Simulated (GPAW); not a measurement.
## Cost against accuracy in the optics of SnSe2

Aim: to see which settings the spectrum of SnSe2 depends on, and what each costs.

Program: GPAW 26.7.0. Level of theory: DFT, RPBE, plane-wave PAW (GPAW data sets), scalar-relativistic, RPA, optical limit. Results are calculated unless marked as measured.

## Step 1: The starting structure

The structure is trigonal, space group P-3m1 (No. 164). The conventional cell has a = 3.811 Å, b = 3.811 Å, c = 6.136 Å, α = 90.00°, β = 90.00°, γ = 120.00°. Sn has 6 Se at 2.68 Å nearest. Se has 3 Sn at 2.68 Å nearest. Farther neighbours and most contacts between anions are not listed.

Coordinates:

```xyz
3
Lattice="3.8110 0.0000 0.0000 -1.9055 3.3004 0.0000 0.0000 0.0000 6.1360" Properties=species:S:1:pos:R:3 pbc="T T T"
Sn    0.0000    0.0000    0.0000
Se    1.9055    1.1001    4.6081
Se    0.0000    2.2003    1.5279
```

## Step 2: Bands for the response

The response needs many more empty bands than the density does.

This step: DFT, RPBE, plane-wave PAW (GPAW data sets), scalar-relativistic, bands at fixed density (GPAW 26.7.0).

Contents of nscf.py:

```python
from ase.dft.bandgap import bandgap
from gpaw import GPAW, FermiDirac

calc = GPAW('gs.gpw').fixed_density(kpts={'size': (12, 12, 6), 'gamma': True}, nbands=32, convergence={'bands': 26},
                                    occupations=FermiDirac(0.001), txt='nscf.txt')
print('gap (eV)', bandgap(calc, output=None)[0])
print('direct gap (eV)', bandgap(calc, direct=True, output=None)[0])
calc.write('full.gpw', mode='all')
```

The run is started by

```sh
OMP_NUM_THREADS=1 python nscf.py
```

Numbers of over 12 decimals in the logs are rounded to 6 here.

Log:

```text
Diagonalizing LCAO Hamiltonian
Converting LCAO to pw mode
convergence criteria:
- Maximum integral of absolute [eigenst]ate change: 4e-08 eV^2 / valence electron
maximum number of iterations: 150

SCF iterations
|iter     |      energy | eigst |  dens |
|iter:   1||             | +2.37 |       |
|iter:   2||             | +0.71 |       |
|iter:   3||             | -0.72 |       |
[...]
|iter:   7||             | -5.55 |       |
|iter:   8||             | -6.56 |       |
|iter:   9||             | -7.55c|       |
SCF steps: 9
  __  _  _
 | _ |_)|_||  |
 |__||  | ||/\| - 26.7.0

Versions:
  Python: 3.12.14
  ASE:    3.29.0
  Numpy:  2.5.5
  Scipy:  1.18.1
  Libxc:  7.0.0

Input parameters:
  mode=PW(ecut=450.000000),
  convergence={'bands': 26},
  gpts=array([20, 20, 32]),
  kpts=MonkhorstPack(size=(12, 12, 6), gamma=True),
  maxiter=150,
  nbands=32,
  occupations=Occupations(name='fermi-dirac', width=0.001, fixmagmom=False),
  parallel={},
  xc=XC(name='RPBE')

--- standard output ---
gap (eV) 0.812943
direct gap (eV) 1.235279
```

It took 2.5 min on 1 thread of Arm Neoverse V2, shared host; peak memory 0.45 GiB.

This step gave:

| Property | Result |
| --- | --- |
| gap on the k-mesh | 0.8129 eV |
| direct gap on the mesh | 1.235 eV |

## Step 3: Dielectric function, RPA

Transitions between filled and empty bands, summed over the zone, give the optical response, so mesh, band count and broadening shape it.

The induced potential is part of this response.

This step: DFT, RPBE, plane-wave PAW (GPAW data sets), scalar-relativistic, RPA, optical limit (GPAW 26.7.0).

Contents of df.py:

```python
from gpaw.response.df import DielectricFunction

df = DielectricFunction('full.gpw', frequencies={'type': 'nonlinear', 'domega0': 0.03, 'omega2': 8},
                        ecut=80,
                        eta=0.1,
                        nbands=26,
                        txt='df.txt')
for direction in ['x', 'z']:
    df.get_dielectric_function(xc='RPA', direction=direction, filename=f'df_{direction}.csv')
```

The run is started by

```sh
OMP_NUM_THREADS=1 python df.py
```

Log:

```text
Using integrator: PointIntegrator
NonLinearFrequencyDescriptor(from 0.000 to 39.119 eV, 432 points)
Nonperiodic BCs:  [False False False]
Using integrator: PointIntegrator
NonLinearFrequencyDescriptor(from 0.000 to 39.119 eV, 432 points)
Nonperiodic BCs:  [False False False]

Calculating chi0 body with:
    Ground state adapter containing:
    Number of spins: 1
    Number of kpoints: 864
    Number of irreducible kpoints: 242
    Number of completely occupied states: 13
    Number of partially occupied states: 13

    Linear response parametrization:
    q_c: [0.0, 0.0, 0.0]
[...]
Calculating chi0 optical extensions with:
    Ground state adapter containing:
    Number of spins: 1
    Number of kpoints: 864
    Number of irreducible kpoints: 242
    Number of completely occupied states: 13
    Number of partially occupied states: 13

    Linear response parametrization:
    Number of frequency points: 432
    Planewave cutoff: 80.0
    Number of bands: 26
    Number of planewaves: 135
    Broadening (eta): 0.1
Integrating chi0 head and wings.

Symmetries of q_c:
    Direct symmetries (Uq -> q): 4
    Indirect symmetries (TUq -> q): 0
In total 4 allowed symmetries.

242 groups of equivalent kpoints. 71.990741% reduction.

Integral kind: spectral function wings
```

Wall time 32 s (1 thread); peak memory 0.61 GiB.

This step gave:

| Item | Value |
| --- | --- |
| electronic dielectric constant ε∞, mean over x, y and z (by symmetry where fewer were run) | 9.004 |

The Im ε has structure finer than the step of the table below, so its rows give means over 0.25 eV, whole bins alone (the curve runs from 0 to 11.7 eV). Peaks (eV: height): E ∥ x 3.636: 12.7, 4.290: 15.5, 5.029: 14.4; E ∥ z 1.768: 8.38, 2.132: 7.22, 5.466: 6.55, 9.617: 6.12.

Sum at mesh points, not converged in k; values under the direct gap are tails of Lorentzian lines. Im ε against photon energy; means over each step:

| photon energy (eV) | E ∥ x | E ∥ z |
| --- | --- | --- |
| 0.25 | 0.0390 | 0.0492 |
| 0.50 | 0.0841 | 0.112 |
| 0.75 | 0.146 | 0.216 |
| 1.00 | 0.258 | 0.509 |
| 1.25 | 0.637 | 1.42 |
| 1.50 | 1.81 | 3.59 |
| 1.75 | 2.92 | 7.70 |
| 2.00 | 4.45 | 6.56 |
| 2.25 | 4.57 | 6.65 |
| 2.50 | 5.28 | 5.07 |
| 2.75 | 4.84 | 3.10 |
| 3.00 | 5.58 | 2.19 |
| 3.25 | 7.98 | 1.59 |
| 3.50 | 10.9 | 1.39 |
| 3.75 | 11.7 | 1.20 |
| 4.00 | 10.6 | 1.30 |
| 4.25 | 14.3 | 2.24 |
| 4.50 | 12.1 | 2.22 |
| 4.75 | 11.2 | 2.85 |
| 5.00 | 13.7 | 4.63 |
| 5.25 | 12.4 | 5.38 |
| 5.50 | 9.55 | 6.16 |
| 5.75 | 8.32 | 5.25 |
| 6.00 | 8.74 | 5.06 |
| 6.25 | 7.88 | 4.87 |
| 6.50 | 6.80 | 4.16 |
| 6.75 | 6.47 | 4.18 |
| 7.00 | 5.46 | 4.23 |
| 7.25 | 4.39 | 4.01 |
| 7.50 | 3.66 | 4.07 |
| 7.75 | 2.78 | 3.25 |
| 8.00 | 2.75 | 3.06 |
| 8.25 | 2.93 | 3.07 |
| 8.50 | 3.61 | 3.14 |
| 8.75 | 3.46 | 4.05 |
| 9.00 | 3.14 | 5.11 |
| 9.25 | 3.31 | 5.59 |
| 9.50 | 2.73 | 5.92 |
| 9.75 | 2.26 | 5.66 |
| 10.00 | 2.23 | 5.12 |
| 10.25 | 2.09 | 5.04 |
| 10.50 | 1.80 | 4.36 |
| 10.75 | 1.74 | 4.40 |
| 11.00 | 1.55 | 3.97 |
| 11.25 | 1.61 | 3.90 |
| 11.50 | 1.50 | 3.77 |

## Step 4: Fewer bands

Transitions reach only as high as the empty bands summed, and the bands left out also lower the static response.

Changes to df.py since step 3:

```diff
@@ -5,5 +5,5 @@
                         eta=0.1,
-                        nbands=26,
+                        nbands=17,
                         txt='df.txt')
-for direction in ['x', 'z']:
+for direction in ['x']:
     df.get_dielectric_function(xc='RPA', direction=direction, filename=f'df_{direction}.csv')
```

The run is started by

```sh
OMP_NUM_THREADS=1 python df.py
```

Log:

```text
Using integrator: PointIntegrator
NonLinearFrequencyDescriptor(from 0.000 to 28.733 eV, 386 points)
Nonperiodic BCs:  [False False False]
Using integrator: PointIntegrator
NonLinearFrequencyDescriptor(from 0.000 to 28.733 eV, 386 points)
Nonperiodic BCs:  [False False False]

Calculating chi0 body with:
    Ground state adapter containing:
    Number of spins: 1
    Number of kpoints: 864
    Number of irreducible kpoints: 242
    Number of completely occupied states: 13
    Number of partially occupied states: 13

    Linear response parametrization:
    q_c: [0.0, 0.0, 0.0]
[...]
Calculating chi0 optical extensions with:
    Ground state adapter containing:
    Number of spins: 1
    Number of kpoints: 864
    Number of irreducible kpoints: 242
    Number of completely occupied states: 13
    Number of partially occupied states: 13

    Linear response parametrization:
    Number of frequency points: 386
    Planewave cutoff: 80.0
    Number of bands: 17
    Number of planewaves: 135
    Broadening (eta): 0.1
Integrating chi0 head and wings.

Symmetries of q_c:
    Direct symmetries (Uq -> q): 4
    Indirect symmetries (TUq -> q): 0
In total 4 allowed symmetries.

242 groups of equivalent kpoints. 71.990741% reduction.

Integral kind: spectral function wings
```

Elapsed: 18 s, on 1 thread; peak memory 0.57 GiB.

This step gave:

| Quantity | Value |
| --- | --- |
| electronic dielectric constant ε∞ along x | 9.257 |

The runs together. The Im ε by photon energy; read off at these points:

| photon energy (eV) | base run | fewer bands |
| --- | --- | --- |
| 0.00 | 0 | 0 |
| 0.50 | 0.0834 | 0.0830 |
| 1.00 | 0.251 | 0.250 |
| 1.50 | 1.81 | 1.81 |
| 2.00 | 4.62 | 4.60 |
| 2.50 | 5.45 | 5.43 |
| 3.00 | 5.60 | 5.56 |
| 3.50 | 10.5 | 10.4 |
| 3.64 | 12.7 | - |
| 4.00 | 10.2 | - |
| 4.29 | 15.5 | - |
| 4.50 | 11.7 | - |
| 5.00 | 14.2 | - |
| 5.50 | 9.42 | - |
| 6.00 | 8.87 | - |
| 6.50 | 6.77 | - |
| 7.00 | 5.54 | - |
| 7.50 | 3.67 | - |
| 8.00 | 2.78 | - |
| 8.50 | 3.67 | - |
| 9.00 | 3.06 | - |
| 9.50 | 2.71 | - |
| 10.00 | 2.24 | - |
| 10.50 | 1.78 | - |
| 11.00 | 1.52 | - |
| 11.50 | 1.48 | - |

ε∞ along x goes from 9.74 to 9.26, at about the same cost with the bands' step included (this step alone took 18 s, against 32 s). The two runs hold different numbers of directions, so their times don't compare closely.

## Step 5: One more variant

In this try the input is made faulty on purpose, to show what that does.

Changes to df.py since step 4:

```diff
@@ -5,3 +5,3 @@
                         eta=0.1,
-                        nbands=17,
+                        nbands=14,
                         txt='df.txt')
```

The run is started by

```sh
OMP_NUM_THREADS=1 python df.py
```

Log:

```text
Using integrator: PointIntegrator
NonLinearFrequencyDescriptor(from 0.000 to 24.042 eV, 358 points)
Nonperiodic BCs:  [False False False]
Using integrator: PointIntegrator
NonLinearFrequencyDescriptor(from 0.000 to 24.042 eV, 358 points)
Nonperiodic BCs:  [False False False]

Calculating chi0 body with:
    Ground state adapter containing:
    Number of spins: 1
    Number of kpoints: 864
    Number of irreducible kpoints: 242
    Number of completely occupied states: 13
    Number of partially occupied states: 13

    Linear response parametrization:
    q_c: [0.0, 0.0, 0.0]
    Number of frequency points: 358
    Planewave cutoff: 80.0
    Number of bands: 14
    Number of planewaves: 135
    Broadening (eta): 0.1

Integrating chi0 body.

Symmetries of q_c:
    Direct symmetries (Uq -> q): 4
    Indirect symmetries (TUq -> q): 0
In total 4 allowed symmetries.

242 groups of equivalent kpoints. 71.990741% reduction.

Integral kind: spectral function

Calculating chi0 optical extensions with:
    Ground state adapter containing:
    Number of spins: 1
    Number of kpoints: 864
    Number of irreducible kpoints: 242
    Number of completely occupied states: 13
    Number of partially occupied states: 13

    Linear response parametrization:
    Number of frequency points: 358
    Planewave cutoff: 80.0
    Number of bands: 14
    Number of planewaves: 135
    Broadening (eta): 0.1
Integrating chi0 head and wings.

Symmetries of q_c:
    Direct symmetries (Uq -> q): 4
    Indirect symmetries (TUq -> q): 0
In total 4 allowed symmetries.

242 groups of equivalent kpoints. 71.990741% reduction.

Integral kind: spectral function wings
```

Elapsed: 14 s, on 1 thread; peak memory 0.55 GiB.

The run finished. A setting was moved off its sound value on purpose, so it serves as a test and not as the result.

The fault put into the input: too few bands in the response.

The base run's input doesn't have this fault.

ε∞ along x goes from 9.74 to 5.89, at about the same cost with the bands' step included (this step alone took 14 s, against 32 s).

The Im ε has structure finer than the step of the table below, so its rows give means over 0.25 eV, whole bins alone (the curve runs from 0 to 11.7 eV). Peaks (eV: height): sound run 3.636: 12.7, 4.290: 15.5, 5.029: 14.4; this run 3.636: 10.4, 4.290: 9.36.

The runs together. Im ε against photon energy; means over each step:

| photon energy (eV) | sound run | this run |
| --- | --- | --- |
| 0.25 | 0.0390 | 0.0330 |
| 0.50 | 0.0841 | 0.0720 |
| 0.75 | 0.146 | 0.128 |
| 1.00 | 0.258 | 0.232 |
| 1.25 | 0.637 | 0.603 |
| 1.50 | 1.81 | 1.76 |
| 1.75 | 2.92 | 2.88 |
| 2.00 | 4.45 | 4.42 |
| 2.25 | 4.57 | 4.55 |
| 2.50 | 5.28 | 5.29 |
| 2.75 | 4.84 | 4.85 |
| 3.00 | 5.58 | 5.49 |
| 3.25 | 7.98 | 7.21 |
| 3.50 | 10.9 | 9.30 |
| 3.75 | 11.7 | 8.90 |
| 4.00 | 10.6 | 8.02 |
| 4.25 | 14.3 | 8.88 |
| 4.50 | 12.1 | 5.53 |
| 4.75 | 11.2 | 3.42 |
| 5.00 | 13.7 | 2.72 |
| 5.25 | 12.4 | 2.96 |
| 5.50 | 9.55 | 3.00 |
| 5.75 | 8.32 | 2.51 |
| 6.00 | 8.74 | 2.70 |
| 6.25 | 7.88 | 2.12 |
| 6.50 | 6.80 | 1.45 |
| 6.75 | 6.47 | 0.727 |
| 7.00 | 5.46 | 0.280 |
| 7.25 | 4.39 | 0.150 |
| 7.50 | 3.66 | 0.119 |
| 7.75 | 2.78 | 0.137 |
| 8.00 | 2.75 | 0.156 |
| 8.25 | 2.93 | 0.151 |
| 8.50 | 3.61 | 0.117 |
| 8.75 | 3.46 | 0.0706 |
| 9.00 | 3.14 | 0.0510 |
| 9.25 | 3.31 | 0.0368 |
| 9.50 | 2.73 | 0.0302 |
| 9.75 | 2.26 | 0.0251 |
| 10.00 | 2.23 | 0.0217 |
| 10.25 | 2.09 | 0.0194 |
| 10.50 | 1.80 | 0.0175 |
| 10.75 | 1.74 | 0.0160 |
| 11.00 | 1.55 | 0.0147 |
| 11.25 | 1.61 | 0.0137 |
| 11.50 | 1.50 | 0.0128 |

## Step 6: Local-field cutoff, 15 eV

The size of the dielectric matrix is changed.

Contents of df.py:

```python
from gpaw.response.df import DielectricFunction

df = DielectricFunction('full.gpw', frequencies={'type': 'nonlinear', 'domega0': 0.03, 'omega2': 8},
                        ecut=15,
                        eta=0.1,
                        nbands=26,
                        txt='df.txt')
for direction in ['z']:
    df.get_dielectric_function(xc='RPA', direction=direction, filename=f'df_{direction}.csv')
```

The run is started by

```sh
OMP_NUM_THREADS=1 python df.py
```

Log:

```text
Using integrator: PointIntegrator
NonLinearFrequencyDescriptor(from 0.000 to 39.119 eV, 432 points)
Nonperiodic BCs:  [False False False]
Using integrator: PointIntegrator
NonLinearFrequencyDescriptor(from 0.000 to 39.119 eV, 432 points)
Nonperiodic BCs:  [False False False]

Calculating chi0 body with:
    Ground state adapter containing:
    Number of spins: 1
    Number of kpoints: 864
    Number of irreducible kpoints: 242
    Number of completely occupied states: 13
    Number of partially occupied states: 13

    Linear response parametrization:
    q_c: [0.0, 0.0, 0.0]
[...]
Calculating chi0 optical extensions with:
    Ground state adapter containing:
    Number of spins: 1
    Number of kpoints: 864
    Number of irreducible kpoints: 242
    Number of completely occupied states: 13
    Number of partially occupied states: 13

    Linear response parametrization:
    Number of frequency points: 432
    Planewave cutoff: 15.0
    Number of bands: 26
    Number of planewaves: 9
    Broadening (eta): 0.1
Integrating chi0 head and wings.

Symmetries of q_c:
    Direct symmetries (Uq -> q): 4
    Indirect symmetries (TUq -> q): 0
In total 4 allowed symmetries.

242 groups of equivalent kpoints. 71.990741% reduction.

Integral kind: spectral function wings
```

Wall time 25 s (1 thread); peak memory 0.26 GiB.

Read-outs, printed or worked out from the files:

* electronic dielectric constant ε∞ along z: 8.122

The local-field cutoff is low, so local fields may not be converged.

(Continued in part 2 of 2.)

[Machine, clock and banner lines and Python warnings are left out of the logs.]

[Logs are printed without paths, hosts, clocks, repeated set-up lines and the standing remarks that a program may print on its own settings, such as how far it seeks lower states.]

[Hosts, paths, dates, database ids (printed as entryN), source tags and the programs' standing remarks are cut or masked in the printed files.]
